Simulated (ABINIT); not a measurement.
## BP: electron–phonon self-energy of the band edges in ABINIT

Wanted: Fan–Migdal and Debye–Waller terms at the band edges of BP, and their convergence with the wavevector mesh.

Program: ABINIT 10.8.3. Level of theory: DFT LDA, scalar-relativistic, plane waves, PseudoDojo norm-conserving pseudopotentials. Results are calculated unless marked as measured.

This is a report of a sequence of runs, with most program output left out.

## 1. Set-up

Symmetry: F-43m, No. 216, cubic system. The conventional cell has a = 4.538 Å, b = 4.538 Å, c = 4.538 Å, α = 90.00°, β = 90.00°, γ = 90.00°. B has 4 P at 1.97 Å nearest. P has 4 B at 1.97 Å nearest. Farther neighbours are not listed.

## 2. Ground state

The ground state, with its potential written out for the Sternheimer part of the self-energy.

The input, gs.abi:

```
# ground state
tolvrs 1.0d-16
prtden 1
prtwf 1

# basis, mesh and filling
ecut 38.0
ngkpt 8 8 8
nshiftk 1
shiftk 0.0 0.0 0.0
istwfk *1
occopt 1
nband 4
nstep 100
diemac 9.0
prtebands 0
prtgsr 0

# cell and atoms
acell 3*1.0 Angstrom
rprim 
    -2.269 0.0 2.269
    0.0 2.269 2.269
    -2.269 2.269 0.0
ntypat 2
znucl 5 15
natom 2
typat 1 2
xred 
    0.0 0.0 0.0
    0.25 0.25 0.25
pp_dirpath "./pseudo"
pseudos "B.upf, P.upf"

prtpot 1
```

The run is started by

```bash
OMP_NUM_THREADS=1 mpirun -n 4 abinit gs.abi > gs.log
```

It took 4 s on 4 MPI ranks of Arm Neoverse V1, shared host; peak memory 0.07 GiB; 16 s of CPU time.

This step gave:

| Item | Value |
| --- | --- |
| free energy | -270.6289 eV |
| volume per atom | 11.68 Å³ |
| pressure | -5.572 GPa |

At -5.6 GPa the cell is away from the equilibrium volume of this level: left free, it would shrink.

## 3. Linear response on the coarse mesh

Phonons and first-order potentials on the 4×4×4 mesh, with the field response for the long-range dipole terms.

The input, dfpt.abi:

```
ndtset 9

# common to the responses
getwfk_filepath "gso_WFK"
nqpt 1
kptopt 3
rfphon 1
rfatpol 1 2
rfdir 1 1 1
tolvrs 1.0d-08
prtpot 1
prtwf 0
prepgkk 0

# d/dk
qpt1 0.0 0.0 0.0
kptopt1 2
rfphon1 0
rfelfd1 2
iscf1 -3
tolvrs1 0.0
tolwfr1 1.0d-18
prtwf1 1
prtpot1 0

# zone centre: displacements and field
qpt2 0.0 0.0 0.0
kptopt2 2
rfelfd2 3
getddk2 1

# the other wavevectors
qpt3 0.25 0.0 0.0
qpt4 0.5 0.0 0.0
qpt5 0.25 0.25 0.0
qpt6 0.5 0.25 0.0
qpt7 -0.25 0.25 0.0
qpt8 0.5 0.5 0.0
qpt9 -0.25 0.5 0.25
getwfq_filepath3 "gso_WFK"
getwfq_filepath4 "gso_WFK"
getwfq_filepath5 "gso_WFK"
getwfq_filepath6 "gso_WFK"
getwfq_filepath7 "gso_WFK"
getwfq_filepath8 "gso_WFK"
getwfq_filepath9 "gso_WFK"

# basis, mesh and filling
ecut 38.0
ngkpt 8 8 8
nshiftk 1
shiftk 0.0 0.0 0.0
istwfk *1
occopt 1
nband 4
nstep 100
diemac 9.0
prtebands 0
prtgsr 0

# cell and atoms
acell 3*1.0 Angstrom
rprim 
    -2.269 0.0 2.269
    0.0 2.269 2.269
    -2.269 2.269 0.0
ntypat 2
znucl 5 15
natom 2
typat 1 2
xred 
    0.0 0.0 0.0
    0.25 0.25 0.25
pp_dirpath "./pseudo"
pseudos "B.upf, P.upf"
```

The run is started by

```bash
OMP_NUM_THREADS=1 mpirun -n 4 abinit dfpt.abi > dfpt.log
```

Wall time 14 min (4 MPI ranks); peak memory 0.14 GiB; 56 min of CPU time.

ε∞:

```
9.48 0.00 0.00
0.00 9.48 0.00
0.00 0.00 9.48
```

The ε∞ is isotropic, 9.48.

## 4. Bands for the sum, k-mesh 4×4×4

The sum over wavevectors needs wavefunctions at k + q, with a few empty bands.

The input, nscf4_14.abi:

```
# bands on the mesh of the sum
iscf -2
getden_filepath "gso_DEN"
tolwfr 1.0d-16
nbdbuf 4
prtwf 1

# basis, mesh and filling
ecut 38.0
ngkpt 4 4 4
nshiftk 1
shiftk 0.0 0.0 0.0
istwfk *1
occopt 1
nband 18
nstep 100
diemac 9.0
prtebands 0
prtgsr 0

# cell and atoms
acell 3*1.0 Angstrom
rprim 
    -2.269 0.0 2.269
    0.0 2.269 2.269
    -2.269 2.269 0.0
ntypat 2
znucl 5 15
natom 2
typat 1 2
xred 
    0.0 0.0 0.0
    0.25 0.25 0.25
pp_dirpath "./pseudo"
pseudos "B.upf, P.upf"
```

The run is started by

```bash
OMP_NUM_THREADS=1 mpirun -n 4 abinit nscf4_14.abi > nscf4_14.log
```

Run time: 3.5 s. Hardware: 4 MPI ranks; peak memory 0.07 GiB; 14 s of CPU time.

Numbers from this step:

```yaml
gap_on_the_mesh_of_this_run: 1.318 eV
```

## 5. Self-energy, k-mesh 4×4×4, fine mesh 4×4×4

The Fan–Migdal and Debye–Waller terms at the band edges. High empty bands enter by the Sternheimer equation, and the divergence of polar coupling at the zone centre is integrated analytically.

The input, eph_q4.abi:

```
# electron-phonon self-energy
optdriver 7
eph_task 4
getddb_filepath "merged_DDB"
getdvdb_filepath "merged_DVDB"
getwfk_filepath "nscf4_14o_WFK"
getpot_filepath "gso_POT"
ddb_ngqpt 4 4 4
eph_ngqpt_fine 4 4 4
eph_stern 1
eph_intmeth 1
zcut 0.01 eV
tmesh 0.0 100.0 9
gw_qprange 0
symsigma 1
eph_frohl_ntheta 12
nfreqsp 241
freqspmax 2.4 eV
prtphdos 0
mixprec 1
boxcutmin 1.1
tolwfr 1.0d-14

# basis, mesh and filling
ecut 38.0
ngkpt 4 4 4
nshiftk 1
shiftk 0.0 0.0 0.0
istwfk *1
occopt 1
nband 14
nstep 100
diemac 9.0
prtebands 0
prtgsr 0

# cell and atoms
acell 3*1.0 Angstrom
rprim 
    -2.269 0.0 2.269
    0.0 2.269 2.269
    -2.269 2.269 0.0
ntypat 2
znucl 5 15
natom 2
typat 1 2
xred 
    0.0 0.0 0.0
    0.25 0.25 0.25
pp_dirpath "./pseudo"
pseudos "B.upf, P.upf"
```

The input, mrgddb.in:

```
merged_DDB
merged
8
dfpto_DS2_DDB
dfpto_DS3_DDB
dfpto_DS4_DDB
dfpto_DS5_DDB
dfpto_DS6_DDB
dfpto_DS7_DDB
dfpto_DS8_DDB
dfpto_DS9_DDB
```

The input, mrgdv.in:

```
merged_DVDB
merged
28
dfpto_DS2_POT1
dfpto_DS2_POT4
dfpto_DS3_POT1
dfpto_DS3_POT2
dfpto_DS3_POT4
dfpto_DS3_POT5
dfpto_DS4_POT1
dfpto_DS4_POT2
dfpto_DS4_POT4
dfpto_DS4_POT5
dfpto_DS5_POT1
dfpto_DS5_POT4
dfpto_DS6_POT1
dfpto_DS6_POT2
dfpto_DS6_POT3
dfpto_DS6_POT4
dfpto_DS6_POT5
dfpto_DS6_POT6
dfpto_DS7_POT1
dfpto_DS7_POT3
dfpto_DS7_POT4
dfpto_DS7_POT6
dfpto_DS8_POT1
dfpto_DS8_POT4
dfpto_DS9_POT1
dfpto_DS9_POT2
dfpto_DS9_POT4
dfpto_DS9_POT5
```

The run is started by

```bash
OMP_NUM_THREADS=1 mpirun -n 4 abinit eph_q4.abi > eph_q4.log
```

The job ended after 4.7 s (4 MPI ranks; peak memory 0.08 GiB; 19 s of CPU time).

Bands 1 to 4 are filled. Self energy, by row:

```csv
T (K),k1,k2,k3,band,E_KS (eV),E_QP (eV),E_QP - E_KS (eV),Re Sigma(E_KS) (eV),Im Sigma(E_KS) (eV),Z,Fan-Migdal (eV),Debye-Waller (eV)
0,0,0,0,2,7.258,7.293,0.034,0.053,0,0.648,-0.714,0.766
0,0,0,0,3,7.258,7.293,0.034,0.053,0,0.648,-0.714,0.766
0,0,0,0,4,7.258,7.293,0.034,0.053,0,0.648,-0.714,0.766
0,0,0,0,5,10.64,10.61,-0.034,-0.045,-0.001,0.743,-0.495,0.45
0,0,0,0,6,10.64,10.61,-0.034,-0.045,-0.001,0.743,-0.495,0.45
0,0,0,0,7,10.64,10.61,-0.034,-0.045,-0.001,0.743,-0.495,0.45
300,0,0,0,2,7.258,7.295,0.037,0.058,-0.001,0.634,-0.972,1.03
300,0,0,0,3,7.258,7.295,0.037,0.058,-0.001,0.634,-0.972,1.03
300,0,0,0,4,7.258,7.295,0.037,0.058,-0.001,0.634,-0.972,1.03
300,0,0,0,5,10.64,10.61,-0.035,-0.049,-0.001,0.725,-0.674,0.625
300,0,0,0,6,10.64,10.61,-0.035,-0.049,-0.001,0.725,-0.674,0.625
300,0,0,0,7,10.64,10.61,-0.035,-0.049,-0.001,0.725,-0.674,0.625
600,0,0,0,2,7.258,7.304,0.045,0.08,-0.001,0.568,-1.552,1.632
600,0,0,0,3,7.258,7.304,0.045,0.08,-0.001,0.568,-1.552,1.632
600,0,0,0,4,7.258,7.304,0.045,0.08,-0.001,0.568,-1.552,1.632
600,0,0,0,5,10.64,10.6,-0.044,-0.067,-0.002,0.657,-1.078,1.01
600,0,0,0,6,10.64,10.6,-0.044,-0.067,-0.002,0.657,-1.078,1.01
600,0,0,0,7,10.64,10.6,-0.044,-0.067,-0.002,0.657,-1.078,1.01
0,0.5,0.5,0,3,3.155,3.161,0.006,0.007,-0.002,0.836,-0.485,0.493
0,0.5,0.5,0,4,3.155,3.161,0.006,0.007,-0.002,0.836,-0.485,0.493
0,0.5,0.5,0,5,8.577,8.528,-0.048,-0.066,-0.004,0.734,-0.155,0.089
300,0.5,0.5,0,3,3.155,3.168,0.013,0.016,-0.002,0.816,-0.65,0.666
300,0.5,0.5,0,4,3.155,3.168,0.013,0.016,-0.002,0.816,-0.65,0.666
300,0.5,0.5,0,5,8.577,8.526,-0.051,-0.073,-0.005,0.697,-0.208,0.134
600,0.5,0.5,0,3,3.155,3.178,0.023,0.03,-0.003,0.755,-1.028,1.058
600,0.5,0.5,0,4,3.155,3.178,0.023,0.03,-0.003,0.755,-1.028,1.058
600,0.5,0.5,0,5,8.577,8.518,-0.059,-0.098,-0.007,0.597,-0.326,0.228
```

Non-adiabatic Allen-Heine-Cardona theory, fixed cell. The shift of the fundamental gap, on the mass shell by temperature:

```csv
temperature (K),"shift of the fundamental gap, on the mass shell (meV)"
0,-119
100,-119
200,-122
300,-131
400,-145
500,-161
600,-178
700,-197
800,-217
```

## 6. The electron–phonon self-energy, k-mesh 8×8×8, fine mesh 8×8×8

A denser mesh for the sum, with the potentials interpolated from the coarse one.

eph_q8.abi, as its differences from eph_q4.abi of step 5:

```diff
@@ -5,6 +5,6 @@
 getdvdb_filepath "merged_DVDB"
-getwfk_filepath "nscf4_14o_WFK"
+getwfk_filepath "nscf8_14o_WFK"
 getpot_filepath "gso_POT"
 ddb_ngqpt 4 4 4
-eph_ngqpt_fine 4 4 4
+eph_ngqpt_fine 8 8 8
 eph_stern 1
@@ -25,3 +25,3 @@
 ecut 38.0
-ngkpt 4 4 4
+ngkpt 8 8 8
 nshiftk 1
```

The run is started by

```bash
OMP_NUM_THREADS=1 mpirun -n 4 abinit eph_q8.abi > eph_q8.log
```

The job ended after 12 s (4 MPI ranks; peak memory 0.09 GiB; 46 s of CPU time).

Bands 1 to 4 are filled; E_QP and Z are left blank where the level sits near a pole and the linearised equation fails. Self energy, by row:

```csv
T (K),k1,k2,k3,band,E_KS (eV),E_QP (eV),E_QP - E_KS (eV),Re Sigma(E_KS) (eV),Im Sigma(E_KS) (eV),Z,Fan-Migdal (eV),Debye-Waller (eV)
0,0,0,0,2,7.258,7.309,0.05,0.056,-0.001,0.892,-0.725,0.781
0,0,0,0,3,7.258,7.309,0.05,0.056,-0.001,0.892,-0.725,0.781
0,0,0,0,4,7.258,7.309,0.05,0.056,-0.001,0.892,-0.725,0.781
0,0,0,0,5,10.64,-,-,-0.03,-0.039,-,-0.49,0.459
0,0,0,0,6,10.64,-,-,-0.03,-0.039,-,-0.49,0.459
0,0,0,0,7,10.64,-,-,-0.03,-0.039,-,-0.49,0.459
300,0,0,0,2,7.258,7.315,0.057,0.065,-0.001,0.879,-1.025,1.089
300,0,0,0,3,7.258,7.315,0.057,0.065,-0.001,0.879,-1.025,1.089
300,0,0,0,4,7.258,7.315,0.057,0.065,-0.001,0.879,-1.025,1.089
300,0,0,0,5,10.64,-,-,-0.035,-0.056,-,-0.698,0.663
300,0,0,0,6,10.64,-,-,-0.035,-0.056,-,-0.698,0.663
300,0,0,0,7,10.64,-,-,-0.035,-0.056,-,-0.698,0.663
600,0,0,0,2,7.258,7.335,0.077,0.092,-0.001,0.835,-1.655,1.748
600,0,0,0,3,7.258,7.335,0.077,0.092,-0.001,0.835,-1.655,1.748
600,0,0,0,4,7.258,7.335,0.077,0.092,-0.001,0.835,-1.655,1.748
600,0,0,0,5,10.64,10.62,-0.028,-0.043,-0.113,0.654,-1.129,1.085
600,0,0,0,6,10.64,10.62,-0.028,-0.043,-0.113,0.654,-1.129,1.085
600,0,0,0,7,10.64,10.62,-0.028,-0.043,-0.113,0.654,-1.129,1.085
0,0.375,0.375,0,3,3.507,3.499,-0.008,-0.009,-0.104,0.964,-0.524,0.515
0,0.375,0.375,0,4,3.507,3.499,-0.008,-0.009,-0.104,0.964,-0.524,0.515
0,0.375,0.375,0,5,8.488,8.44,-0.048,-0.052,-0.001,0.909,-0.287,0.234
300,0.375,0.375,0,3,3.507,3.498,-0.009,-0.012,-0.122,0.789,-0.733,0.722
300,0.375,0.375,0,4,3.507,3.498,-0.009,-0.012,-0.122,0.789,-0.733,0.722
300,0.375,0.375,0,5,8.488,8.434,-0.054,-0.06,-0.002,0.895,-0.402,0.342
600,0.375,0.375,0,3,3.507,3.492,-0.015,-0.029,-0.175,0.522,-1.191,1.162
600,0.375,0.375,0,4,3.507,3.492,-0.015,-0.029,-0.175,0.522,-1.191,1.162
600,0.375,0.375,0,5,8.488,8.413,-0.076,-0.085,-0.004,0.89,-0.648,0.563
```

Non-adiabatic Allen-Heine-Cardona theory, fixed cell. Shift of the fundamental gap, on the mass shell against temperature:

```csv
temperature (K),"shift of the fundamental gap, on the mass shell (meV)"
0,-108
100,-110
200,-114
300,-125
400,-139
500,-157
600,-177
700,-199
800,-220
```

On the mass shell the zero-point shift moves by +11 meV from the mesh before. The band edge has moved to another point of the mesh, so part of the change comes from another state.

## 7. The electron–phonon self-energy, k-mesh 16×16×16, fine mesh 16×16×16

eph_q16.abi, as its differences from eph_q8.abi of step 6:

```diff
@@ -5,6 +5,6 @@
 getdvdb_filepath "merged_DVDB"
-getwfk_filepath "nscf8_14o_WFK"
+getwfk_filepath "nscf16_14o_WFK"
 getpot_filepath "gso_POT"
 ddb_ngqpt 4 4 4
-eph_ngqpt_fine 8 8 8
+eph_ngqpt_fine 16 16 16
 eph_stern 1
@@ -25,3 +25,3 @@
 ecut 38.0
-ngkpt 8 8 8
+ngkpt 16 16 16
 nshiftk 1
```

The run is started by

```bash
OMP_NUM_THREADS=1 mpirun -n 4 abinit eph_q16.abi > eph_q16.log
```

Wall time 53 s (4 MPI ranks); peak memory 0.11 GiB.

Bands 1 to 4 are filled; E_QP and Z are left blank where the level sits near a pole and the linearised equation fails. Self energy, by row:

```csv
T (K),k1,k2,k3,band,E_KS (eV),E_QP (eV),E_QP - E_KS (eV),Re Sigma(E_KS) (eV),Im Sigma(E_KS) (eV),Z,Fan-Migdal (eV),Debye-Waller (eV)
0,0,0,0,2,7.258,7.312,0.054,0.058,-0.001,0.924,-0.727,0.786
0,0,0,0,3,7.258,7.312,0.054,0.058,-0.001,0.924,-0.727,0.786
0,0,0,0,4,7.258,7.312,0.054,0.058,-0.001,0.924,-0.727,0.786
0,0,0,0,5,10.64,-,-,-0.045,-0.051,-,-0.508,0.462
0,0,0,0,6,10.64,-,-,-0.045,-0.051,-,-0.508,0.462
0,0,0,0,7,10.64,-,-,-0.045,-0.051,-,-0.508,0.462
300,0,0,0,2,7.258,7.323,0.065,0.068,-0.002,0.958,-1.058,1.125
300,0,0,0,3,7.258,7.323,0.065,0.068,-0.002,0.958,-1.058,1.125
300,0,0,0,4,7.258,7.323,0.065,0.068,-0.002,0.958,-1.058,1.125
300,0,0,0,5,10.64,-,-,-0.049,-0.063,-,-0.735,0.686
300,0,0,0,6,10.64,-,-,-0.049,-0.063,-,-0.735,0.686
300,0,0,0,7,10.64,-,-,-0.049,-0.063,-,-0.735,0.686
600,0,0,0,2,7.258,-,-,0.098,-0.008,-,-1.722,1.82
600,0,0,0,3,7.258,-,-,0.098,-0.008,-,-1.722,1.82
600,0,0,0,4,7.258,-,-,0.098,-0.008,-,-1.722,1.82
600,0,0,0,5,10.64,-,-,-0.07,-0.098,-,-1.201,1.131
600,0,0,0,6,10.64,-,-,-0.07,-0.098,-,-1.201,1.131
600,0,0,0,7,10.64,-,-,-0.07,-0.098,-,-1.201,1.131
0,0.4375,0.4375,0,3,3.243,-,-,-0.005,-0.044,-,-0.513,0.509
0,0.4375,0.4375,0,4,3.243,-,-,-0.005,-0.044,-,-0.513,0.509
0,0.4375,0.4375,0,5,8.47,8.426,-0.045,-0.047,-0.001,0.949,-0.226,0.179
300,0.4375,0.4375,0,3,3.243,-,-,0,-0.057,-,-0.733,0.732
300,0.4375,0.4375,0,4,3.243,-,-,0,-0.057,-,-0.733,0.732
300,0.4375,0.4375,0,5,8.47,8.417,-0.053,-0.056,-0.001,0.946,-0.329,0.273
600,0.4375,0.4375,0,3,3.243,-,-,0.003,-0.088,-,-1.185,1.188
600,0.4375,0.4375,0,4,3.243,-,-,0.003,-0.088,-,-1.185,1.188
600,0.4375,0.4375,0,5,8.47,8.394,-0.076,-0.083,-0.002,0.92,-0.54,0.457
```

Non-adiabatic Allen-Heine-Cardona theory, fixed cell. The shift of the fundamental gap, on the mass shell by temperature:

```csv
temperature (K),"shift of the fundamental gap, on the mass shell (meV)"
0,-105
100,-107
200,-113
300,-124
400,-140
500,-160
600,-181
700,-203
800,-227
```

On the mass shell the zero-point shift moves by +3 meV from the mesh before. The band edge has moved to another point of the mesh, so part of the change comes from another state.

## 8. Bands for the sum, k-mesh 24×24×24

Against step 4, at the same geometry, the k-mesh changes.

nscf24_14.abi, as its differences from nscf4_14.abi of step 4:

```diff
@@ -9,3 +9,3 @@
 ecut 38.0
-ngkpt 4 4 4
+ngkpt 24 24 24
 nshiftk 1
```

The mesh is denser.

The run is started by

```bash
OMP_NUM_THREADS=1 mpirun -n 4 abinit nscf24_14.abi > nscf24_14.log
```

Wall time 79 s (4 MPI ranks); peak memory 0.12 GiB; 5.3 min of CPU time.

This step gave:

| Quantity | Value |
| --- | --- |
| gap on the mesh of this run | 1.197 eV |

Against step 4 (now k-mesh 24×24×24), the gap on the mesh of this run goes from 1.32 eV to 1.20 eV.

## 9. The electron–phonon self-energy, k-mesh 24×24×24, fine mesh 24×24×24

eph_q24.abi, as its differences from eph_q16.abi of step 7:

```diff
@@ -5,6 +5,6 @@
 getdvdb_filepath "merged_DVDB"
-getwfk_filepath "nscf16_14o_WFK"
+getwfk_filepath "nscf24_14o_WFK"
 getpot_filepath "gso_POT"
 ddb_ngqpt 4 4 4
-eph_ngqpt_fine 16 16 16
+eph_ngqpt_fine 24 24 24
 eph_stern 1
@@ -25,3 +25,3 @@
 ecut 38.0
-ngkpt 16 16 16
+ngkpt 24 24 24
 nshiftk 1
```

The run is started by

```bash
OMP_NUM_THREADS=1 mpirun -n 4 abinit eph_q24.abi > eph_q24.log
```

Wall time 2.5 min (4 MPI ranks); peak memory 0.17 GiB; 10 min of CPU time.

Bands 1 to 4 are filled; E_QP and Z are left blank where the level sits near a pole and the linearised equation fails. Self energy, by row:

```csv
T (K),k1,k2,k3,band,E_KS (eV),E_QP (eV),E_QP - E_KS (eV),Re Sigma(E_KS) (eV),Im Sigma(E_KS) (eV),Z,Fan-Migdal (eV),Debye-Waller (eV)
0,0,0,0,2,7.258,7.313,0.054,0.059,-0.001,0.926,-0.728,0.787
0,0,0,0,3,7.258,7.313,0.054,0.059,-0.001,0.926,-0.728,0.787
0,0,0,0,4,7.258,7.313,0.054,0.059,-0.001,0.926,-0.728,0.787
0,0,0,0,5,10.64,-,-,-0.072,-0.058,-,-0.534,0.463
0,0,0,0,6,10.64,-,-,-0.072,-0.058,-,-0.534,0.463
0,0,0,0,7,10.64,-,-,-0.072,-0.058,-,-0.534,0.463
300,0,0,0,2,7.258,7.32,0.061,0.068,-0.001,0.898,-1.069,1.138
300,0,0,0,3,7.258,7.32,0.061,0.068,-0.001,0.898,-1.069,1.138
300,0,0,0,4,7.258,7.32,0.061,0.068,-0.001,0.898,-1.069,1.138
300,0,0,0,5,10.64,-,-,-0.079,-0.073,-,-0.773,0.694
300,0,0,0,6,10.64,-,-,-0.079,-0.073,-,-0.773,0.694
300,0,0,0,7,10.64,-,-,-0.079,-0.073,-,-0.773,0.694
600,0,0,0,2,7.258,7.339,0.081,0.098,-0.002,0.823,-1.746,1.844
600,0,0,0,3,7.258,7.339,0.081,0.098,-0.002,0.823,-1.746,1.844
600,0,0,0,4,7.258,7.339,0.081,0.098,-0.002,0.823,-1.746,1.844
600,0,0,0,5,10.64,-,-,-0.108,-0.111,-,-1.255,1.147
600,0,0,0,6,10.64,-,-,-0.108,-0.111,-,-1.255,1.147
600,0,0,0,7,10.64,-,-,-0.108,-0.111,-,-1.255,1.147
0,0.4167,0.4167,0,3,3.312,-,-,-0.007,-0.054,-,-0.518,0.512
0,0.4167,0.4167,0,4,3.312,-,-,-0.007,-0.054,-,-0.518,0.512
0,0.4167,0.4167,0,5,8.456,8.411,-0.045,-0.047,0,0.956,-0.246,0.199
300,0.4167,0.4167,0,3,3.312,-,-,0,-0.068,-,-0.744,0.744
300,0.4167,0.4167,0,4,3.312,-,-,0,-0.068,-,-0.744,0.744
300,0.4167,0.4167,0,5,8.456,8.404,-0.051,-0.055,-0.001,0.932,-0.36,0.305
600,0.4167,0.4167,0,3,3.312,-,-,0.007,-0.106,-,-1.203,1.21
600,0.4167,0.4167,0,4,3.312,-,-,0.007,-0.106,-,-1.203,1.21
600,0.4167,0.4167,0,5,8.456,8.385,-0.071,-0.081,-0.002,0.874,-0.592,0.511
```

[end of part 1 of 2]

[Launcher and loader lines and one remark on files are left out of these logs.]

[Logs are printed without paths, hosts, clocks, repeated set-up lines and the standing remarks that a program may print on its own settings, such as how far it seeks lower states.]

[Hosts, paths, dates, database ids (printed as entryN), source tags and the programs' standing remarks are cut or masked in the printed files.]
